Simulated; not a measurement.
## In2O3 (R-3c): the host for defect calculations

Aim: the runs on the perfect crystal In2O3 (R-3c) that a defect calculation needs first.

Main program and level: unnamed code; plane-wave PAW DFT, r2SCAN; single point of the host's primitive cell on a dense mesh; PAW set soft_1, in the first sound run; inputs show where later runs differ.

**1. The starting structure**

Symmetry: R-3c, No. 167, trigonal system. Conventional cell: a = 5.343 Å, b = 5.343 Å, c = 14.127 Å, α = 90.00°, β = 90.00°, γ = 120.00°. In has 6 O at 2.07 to 2.19 Å nearest. Nearest to O lie 4 In at 2.07 to 2.19 Å. Farther neighbours and most contacts between anions are not listed.

**2. Primitive cell on a dense mesh**

A dense mesh gives the host's converged energy, against which the supercell's sampling is tested.

dense/input.yaml reads:

```yaml
crystal:
  lattice:
    - [2.6717173093, 1.5425167238, 4.7088618411]
    - [-2.6717173093, 1.5425167238, 4.7088618411]
    - [0.0, -3.0850333993, 4.708861857]
  atoms:
    - { symbol: In, position: [0.6429342122, 0.6429342122, 0.6429342122] }
    - { symbol: In, position: [0.8570657878, 0.8570657878, 0.8570657878] }
    - { symbol: In, position: [0.3570657878, 0.3570657878, 0.3570657878] }
    - { symbol: In, position: [0.1429342122, 0.1429342122, 0.1429342122] }
    - { symbol: O, position: [0.0465888751, 0.75, 0.4534111249] }
    - { symbol: O, position: [0.75, 0.4534111249, 0.0465888751] }
    - { symbol: O, position: [0.4534111249, 0.0465888751, 0.75] }
    - { symbol: O, position: [0.9534111249, 0.25, 0.5465888751] }
    - { symbol: O, position: [0.5465888751, 0.9534111249, 0.25] }
    - { symbol: O, position: [0.25, 0.5465888751, 0.9534111249] }
basis:
  ecutwfc: 500
  xc_grid: 2
hamiltonian:
  xc: r2scan
  pseudopotentials: { kind: paw, paw: { folder: soft_1 } }
kpoints:
  mp_grid: { grid: [6, 6, 6] }
scf:
  occupations: { method: fermi_dirac, width: 0.01 }
  max_iter: 80
```

Launch:

```bash
> dft run input.yaml --threads 8 --pin off --max-ram 15073MiB --backend cpu --events-out ev --progress --plain --runs-dir out
```

Numbers of over 12 decimals in the logs are rounded to 6 here.

The log of the run:

```text
Engine: dft, aarch64-unknown-linux-gnu
Pseudopotentials: kind: paw
Pseudopotential: In, paw, valence charge 13, recommended cutoff 500 eV (meta_gga), soft_1/In.paw
Pseudopotential: O, paw, valence charge 6, recommended cutoff 500 eV (meta_gga), soft_1/O.paw
Functional definition: r2SCAN
  parameter k0 = 0.174
  parameter k1 = 0.065
  parameter a1 = 4.9479
  exchange = r2scan_x(k0 = k0, k1 = k1, a1 = a1)
  correlation = r2scan_c
Crystal: 10 atoms, lattice volume = 116.436 Å³
Basis set: ecut = 500 eV, 2963 PW (Γ), exchange–correlation on 90×90×90 points (8 copies of the dense FFT grid, shifted against one another)
Bands: 54, of which v1, the nominal top of the filled ones, is band 44 counted from 1 (43 counted from 0)
Symmetry: 12 space group operations
Space group: R-3c (ITA 167), of the structure as read, at distance tolerance 4.9e-5 Å
k-points: 32 of 216
Non-local potential: In, projectors of the file, l = 0: 2, l = 1: 2, l = 2: 2, l = 3: 1
Non-local potential: O, projectors of the file, l = 0: 2, l = 1: 2, l = 2: 1
PAW form: soft (Blöchl's): semilocal exchange-correlation on the pseudo side does not see the compensation charge
PAW frozen core: In, regenerated for the run's functional (the file was generated under x = pbe(κ = 0.804, μ = 0.219515), c = pbe(β = 0.066725))
PAW frozen core: O, regenerated for the run's functional (the file was generated under x = pbe(κ = 0.804, μ = 0.219515), c = pbe(β = 0.066725))
PAW one-centre angular grid: In, 590 points (default); XC on 160 Gauss nodes
PAW one-centre angular grid: O, 302 points (default); XC on 160 Gauss nodes
Initial density: superposition of atomic densities (chi_scale 0.1, normalization cell, long waves kept (reshape's long-wave potential 0.00 eV rms))
Initial wavefunctions: pseudopotential atomic-orbital guess
Functional: x = r2scan, c = r2scan; τ floored in thin density (d = 2e-4 eV/Å³)
SCF iter   1: F=—  HF=-25861.769228 eV  |F-HF|=—  |Δ(HF+E_count)|=         —  Δρ=8.13e-2  dr2=5.86e0  dr2_τ=6.59e-1  ethr=3.10e-3  ⟨swp⟩=6.1  Hψ=6691  notcnv=0  defer=3
preconditioner: auto → Resta (q_TF=auto, 2.604 Å⁻¹)  ε∞=4.0  [insulator: Δε(μ)=2.611 eV  Ē_g=18.622 eV  σ=0.010 eV  W_gap=1.00  n_scr=26 (ndim 8)  ℏωp=32.3 eV  f_vac=0.000  D(μ)=0.00/eV (n_scr^D=0)  ε∞_Penn≈4.0]
SCF iter   2: F=—  HF=-25861.098028 eV  |F-HF|=—  |Δ(HF+E_count)|=   6.71e-1  Δρ=4.12e-2  dr2=1.33e0  dr2_τ=6.96e-2  ethr=3.10e-3  ⟨swp⟩=2.4  Hψ=3574  notcnv=0  defer=142
SCF iter   3: F=—  HF=-25861.043500 eV  |F-HF|=—  |Δ(HF+E_count)|=   5.45e-2  Δρ=8.58e-3  dr2=1.03e-1  dr2_τ=9.56e-3  ethr=1.52e-3  ⟨swp⟩=3.7  Hψ=3200  notcnv=0  defer=78
automatic band count: iteration 3 solves 52 bands in place of 54: the levels show a gap, and the empty bands left out lie too high to hold charge; the band table lists the bands solved (type scf.n_extra_bands for more)
SCF iter   4: F=—  HF=-25861.035906 eV  |F-HF|=—  |Δ(HF+E_count)|=   7.59e-3  Δρ=3.30e-3  dr2=8.36e-3  dr2_τ=1.12e-3  ethr=1.17e-4  ⟨swp⟩=2.7  Hψ=3189  notcnv=0  defer=78
SCF iter   5: F=—  HF=-25861.037265 eV  |F-HF|=—  |Δ(HF+E_count)|=   1.36e-3  Δρ=8.19e-4  dr2=7.30e-4  dr2_τ=2.41e-5  ethr=9.50e-6  ⟨swp⟩=2.0  Hψ=2333  notcnv=0  defer=78
SCF iter   6: F=—  HF=-25861.037414 eV  |F-HF|=—  |Δ(HF+E_count)|=   1.49e-4  Δρ=1.36e-4  dr2=1.96e-5  dr2_τ=1.55e-6  ethr=8.30e-7  ⟨swp⟩=2.5  Hψ=2695  notcnv=0  defer=78
SCF iter   7: F=—  HF=-25861.037477 eV  |F-HF|=—  |Δ(HF+E_count)|=   6.30e-5  Δρ=2.59e-5  dr2=8.07e-7  dr2_τ=3.82e-8  ethr=2.23e-8  ⟨swp⟩=2.4  Hψ=2663  notcnv=0  defer=78
SCF iter   8: F=-25861.037477 eV  HF=-25861.037477 eV  |F-HF|=1.56e-9  |Δ(HF+E_count)|=   1.24e-7  Δρ=3.60e-6  dr2=1.52e-8  dr2_τ=1.06e-9  ethr=1.32e-10  ⟨swp⟩=3.0  Hψ=3798  notcnv=0
SCF 1 converged in 8 iterations: F = -25861.037477 eV  dr2 = 1.52e-8
  greatest PAW one-centre occupation: 0.991 electrons in one spin orbital (limit 2), on the In atom at site 2 (counted from 0), in its partial waves of l = 2
SCF converged after 8 iterations
Free energy (F): -25861.037477 eV
Harris-Foulkes:  -25861.037477 eV  (|F-HF|=1.56e-9)
Internal energy: -25861.037477 eV  (E = F + TS)
E sigma→0 (E₀):  -25861.037477 eV
Fermi energy:    11.192394 eV
--- Per-component energies (eV) ---
  E_band       = 92.692855
  E_kinetic    = 1922.350421
  E_local      = -5346.175182  (includes V_loc(G=0)·N_el)
  E_nonlocal   = 1636.770433
  E_hartree    = 2129.193369
  E_xc         = -951.399596
  E_vxc        = -988.799153  (∫ρ·V_xc dr)
  E_paw        = -17956.587276  (= ΣΔE_a)
  E_vpaw       = -1452.983243  (= ΣTr[D̂ρ^β])
  E_aug_tail   = 0.001315  (compensation charges beyond the density's cutoff)
  E_vtau       = 63.144134  (kinetic-family band-sum trace: ∫τ·v_τ [+ j·A + Jᵃ·Aᵃ] dr)
  E_ewald      = -7298.861513
  E_core_change = 3.670552  (= ΣΔE_core)
  E_smearing   = -0.000000  (= −TS)
  E_closure    = -0.000000  (closes the sum)
  Σ components = -25861.037477   (vs F -25861.037477, Δ=0.00e0)
```

Wall time 2.4 s (8 threads of Arm Neoverse V2, shared host); peak memory 0.82 GiB; 17 s of CPU time.

**3. Self-consistent run**

This step: plane-wave PAW DFT, r2SCAN; single point of the defect-free supercell, a test of its k-points; PAW set soft_1.

System of this step: In2O3 (R-3c). The cell holds 80 atoms: 32 In and 48 O. Cell: a = 11.259 Å, b = 11.259 Å, c = 11.259 Å, α = 56.7°, β = 56.7°, γ = 56.7°.

pristine.sampling/input.yaml reads:

```yaml
crystal:
  lattice:
    - [5.3434346186, 3.0850334477, 9.4177236822]
    - [-5.3434346186, 3.0850334477, 9.4177236822]
    - [0.0, -6.1700667986, 9.4177237139]
  atoms:
    - { symbol: In, position: [0.3214671061, 0.3214671061, 0.3214671061] }
    - { symbol: In, position: [0.4285328939, 0.4285328939, 0.4285328939] }
    - { symbol: In, position: [0.1785328939, 0.1785328939, 0.1785328939] }
    - { symbol: In, position: [0.0714671061, 0.0714671061, 0.0714671061] }
    - { symbol: O, position: [0.0232944376, 0.375, 0.2267055624] }
    - { symbol: O, position: [0.375, 0.2267055624, 0.0232944376] }
    - { symbol: O, position: [0.2267055624, 0.0232944376, 0.375] }
    - { symbol: O, position: [0.4767055624, 0.125, 0.2732944376] }
    - { symbol: O, position: [0.2732944376, 0.4767055624, 0.125] }
    - { symbol: O, position: [0.125, 0.2732944376, 0.4767055624] }
    - { symbol: In, position: [0.3214671061, 0.3214671061, 0.8214671061] }
    - { symbol: In, position: [0.4285328939, 0.4285328939, 0.9285328939] }
    - { symbol: In, position: [0.1785328939, 0.1785328939, 0.6785328939] }
    - { symbol: In, position: [0.0714671061, 0.0714671061, 0.5714671061] }
    - { symbol: O, position: [0.0232944376, 0.375, 0.7267055625] }
    - { symbol: O, position: [0.375, 0.2267055624, 0.5232944376] }
    - { symbol: O, position: [0.2267055624, 0.0232944376, 0.875] }
    - { symbol: O, position: [0.4767055624, 0.125, 0.7732944375] }
    - { symbol: O, position: [0.2732944376, 0.4767055624, 0.625] }
    - { symbol: O, position: [0.125, 0.2732944376, 0.9767055624] }
    - { symbol: In, position: [0.3214671061, 0.8214671061, 0.3214671061] }
    - { symbol: In, position: [0.4285328939, 0.9285328939, 0.4285328939] }
    - { symbol: In, position: [0.1785328939, 0.6785328939, 0.1785328939] }
    - { symbol: In, position: [0.0714671061, 0.5714671061, 0.0714671061] }
    - { symbol: O, position: [0.0232944376, 0.875, 0.2267055624] }
    - { symbol: O, position: [0.375, 0.7267055625, 0.0232944376] }
    - { symbol: O, position: [0.2267055624, 0.5232944376, 0.375] }
    - { symbol: O, position: [0.4767055624, 0.625, 0.2732944376] }
    - { symbol: O, position: [0.2732944376, 0.9767055624, 0.125] }
    - { symbol: O, position: [0.125, 0.7732944375, 0.4767055624] }
    - { symbol: In, position: [0.3214671061, 0.8214671061, 0.8214671061] }
    - { symbol: In, position: [0.4285328939, 0.9285328939, 0.9285328939] }
    - { symbol: In, position: [0.1785328939, 0.6785328939, 0.6785328939] }
    - { symbol: In, position: [0.0714671061, 0.5714671061, 0.5714671061] }
    - { symbol: O, position: [0.0232944376, 0.875, 0.7267055625] }
    - { symbol: O, position: [0.375, 0.7267055625, 0.5232944376] }
    - { symbol: O, position: [0.2267055624, 0.5232944376, 0.875] }
    - { symbol: O, position: [0.4767055624, 0.625, 0.7732944375] }
    - { symbol: O, position: [0.2732944376, 0.9767055624, 0.625] }
    - { symbol: O, position: [0.125, 0.7732944375, 0.9767055624] }
    - { symbol: In, position: [0.8214671061, 0.3214671061, 0.3214671061] }
    - { symbol: In, position: [0.9285328939, 0.4285328939, 0.4285328939] }
    - { symbol: In, position: [0.6785328939, 0.1785328939, 0.1785328939] }
    - { symbol: In, position: [0.5714671061, 0.0714671061, 0.0714671061] }
    - { symbol: O, position: [0.5232944376, 0.375, 0.2267055624] }
    - { symbol: O, position: [0.875, 0.2267055624, 0.0232944376] }
    - { symbol: O, position: [0.7267055625, 0.0232944376, 0.375] }
    - { symbol: O, position: [0.9767055624, 0.125, 0.2732944376] }
    - { symbol: O, position: [0.7732944375, 0.4767055624, 0.125] }
    - { symbol: O, position: [0.625, 0.2732944376, 0.4767055624] }
    - { symbol: In, position: [0.8214671061, 0.3214671061, 0.8214671061] }
    - { symbol: In, position: [0.9285328939, 0.4285328939, 0.9285328939] }
    - { symbol: In, position: [0.6785328939, 0.1785328939, 0.6785328939] }
    - { symbol: In, position: [0.5714671061, 0.0714671061, 0.5714671061] }
    - { symbol: O, position: [0.5232944376, 0.375, 0.7267055625] }
    - { symbol: O, position: [0.875, 0.2267055624, 0.5232944376] }
    - { symbol: O, position: [0.7267055625, 0.0232944376, 0.875] }
    - { symbol: O, position: [0.9767055624, 0.125, 0.7732944375] }
    - { symbol: O, position: [0.7732944375, 0.4767055624, 0.625] }
    - { symbol: O, position: [0.625, 0.2732944376, 0.9767055624] }
    - { symbol: In, position: [0.8214671061, 0.8214671061, 0.3214671061] }
    - { symbol: In, position: [0.9285328939, 0.9285328939, 0.4285328939] }
    - { symbol: In, position: [0.6785328939, 0.6785328939, 0.1785328939] }
    - { symbol: In, position: [0.5714671061, 0.5714671061, 0.0714671061] }
    - { symbol: O, position: [0.5232944376, 0.875, 0.2267055624] }
    - { symbol: O, position: [0.875, 0.7267055625, 0.0232944376] }
    - { symbol: O, position: [0.7267055625, 0.5232944376, 0.375] }
    - { symbol: O, position: [0.9767055624, 0.625, 0.2732944376] }
    - { symbol: O, position: [0.7732944375, 0.9767055624, 0.125] }
    - { symbol: O, position: [0.625, 0.7732944375, 0.4767055624] }
    - { symbol: In, position: [0.8214671061, 0.8214671061, 0.8214671061] }
    - { symbol: In, position: [0.9285328939, 0.9285328939, 0.9285328939] }
    - { symbol: In, position: [0.6785328939, 0.6785328939, 0.6785328939] }
    - { symbol: In, position: [0.5714671061, 0.5714671061, 0.5714671061] }
    - { symbol: O, position: [0.5232944376, 0.875, 0.7267055625] }
    - { symbol: O, position: [0.875, 0.7267055625, 0.5232944376] }
    - { symbol: O, position: [0.7267055625, 0.5232944376, 0.875] }
    - { symbol: O, position: [0.9767055624, 0.625, 0.7732944375] }
    - { symbol: O, position: [0.7732944375, 0.9767055624, 0.625] }
    - { symbol: O, position: [0.625, 0.7732944375, 0.9767055624] }
basis:
  ecutwfc: 500
  xc_grid: 2
hamiltonian:
  xc: r2scan
  pseudopotentials: { kind: paw, paw: { folder: soft_1 } }
kpoints:
  mp_grid: { grid: [1, 1, 1], shift: [0.25, 0.25, 0.25] }
scf:
  occupations: { method: fermi_dirac, width: 0.01 }
  max_iter: 80
```

The log of the run:

```text
[...]
Crystal: 80 atoms, lattice volume = 931.489 Å³
Basis set: ecut = 500 eV, 23699 PW (Γ), exchange–correlation on 180×180×180 points (8 copies of the dense FFT grid, shifted against one another)
Bands: 432, of which v1, the nominal top of the filled ones, is band 352 counted from 1 (351 counted from 0)
Symmetry: 96 space group operations
[...]
k-points: 1
[...]
SCF iter   1: F=—  HF=-206893.733885 eV  |F-HF|=—  |Δ(HF+E_count)|=         —  Δρ=8.16e-2  dr2=4.74e1  dr2_τ=5.33e0  ethr=3.10e-3  ⟨swp⟩=5.0  Hψ=1510  notcnv=0  defer=30
[...]
SCF iter   8: F=-206887.827338 eV  HF=-206887.827338 eV  |F-HF|=5.18e-9  |Δ(HF+E_count)|=   7.65e-7  Δρ=3.67e-6  dr2=1.26e-7  dr2_τ=8.41e-9  ethr=1.32e-10  ⟨swp⟩=3.0  Hψ=1079  notcnv=0
SCF 1 converged in 8 iterations: F = -206887.827338 eV  dr2 = 1.26e-7
[...]
SCF converged after 8 iterations
Free energy (F): -206887.827338 eV
[...]
Internal energy: -206887.827338 eV  (E = F + TS)
E sigma→0 (E₀):  -206887.827338 eV
Fermi energy:    11.386645 eV
[...]
```

Elapsed: 8.9 s, on 8 threads; peak memory 3.1 GiB.

Numbers from this step:

```
energy over dense mesh : 0.005906 eV/atom
```

(Part 1 of 3 ends here.)

[Logs are printed without paths, hosts, clocks, repeated set-up lines and the standing remarks that a program may print on its own settings, such as how far it seeks lower states.]

[Hosts, paths, dates, database ids (printed as entryN), source tags and the programs' standing remarks are cut or masked in the printed files.]

[Runs of the host that timed out are not shown.]

[For some hosts the program warned that the k-mesh of the response run may be too coarse for force constants and the static dielectric constant; such warnings are not always shown.]

[The program warned that the k-mesh of a response run behind this text may be too coarse: force constants, and the static dielectric constant and all else formed from them, are not shown converged.]
